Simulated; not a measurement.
Records of electronic-structure calculations.

### BeS (F-43m): thermal expansion from first principles

It takes space group F-43m (No. 216, cubic). The conventional cell has a = 4.796 Å, b = 4.796 Å, c = 4.796 Å, α = 90.00°, β = 90.00°, γ = 90.00°. Be has 4 S at 2.08 Å nearest. Nearest to S lie 4 Be at 2.08 Å. Farther neighbours and most contacts between anions are not listed.

```xyz
2
Lattice="0.0000 2.3982 2.3982 2.3982 0.0000 2.3982 2.3982 2.3982 0.0000" Properties=species:S:1:pos:R:3 pbc="T T T"
Be    0.0000    0.0000    0.0000
S     1.1991    1.1991    1.1991
```

```yaml
method: DFT LDA, scalar-relativistic, plane waves, PAW
program: unnamed code
settings_of_one_run: cutoff 487.2 eV, 12×12×12 k-mesh, fixed occupations, highest temperature 800 K, menu sort converge, 6×6×6 q-mesh
cost: 7 runs, 29 min in all on 4 threads of Arm Neoverse V1, shared host (the runs of this entry)
notes: The database entry behind the starting cell differs from later determinations by our own check (0.1 to 0.3 % short, probably kX units). The program’s warnings: phonon interpolation lacks quadrupole term and thermal expansion settings.
settings_of_these_figures: LDA, 487.2 eV, k 12×12×12, q 6×6×6
volume_expansion_coefficient_at_298_k: 17.75 1e-6/K
c_p_at_298_k: 17.93 J/mol-atom/K
entropy_at_298_k: 14.91 J/mol-atom/K
isothermal_bulk_modulus_at_298_k: 98.21 GPa
grueneisen_parameter_at_298_k: 0.8215
volume_at_298_k: 13.96 Å³/atom
principal_linear_expansion_coefficients_at_298_k: 5.917, 5.917, 5.917 1e-6/K
```

Near room temperature BeS expands by 17.8 × 10⁻⁶/K in volume by LDA, with C_P = 17.9 J/(mol K) per mole of atoms and B_T = 98.2 GPa. C_P at room temperature is 72 % of the classical 3R an atom, so the stiffest modes are still partly frozen out.

[Logs are printed without paths, hosts, clocks, repeated set-up lines and the standing remarks that a program may print on its own settings, such as how far it seeks lower states.]

[Hosts, paths, dates, database ids (printed as entryN), source tags and the programs' standing remarks are cut or masked in the printed files.]

[A step with changed settings may run another functional than the one named; its input shows which.]
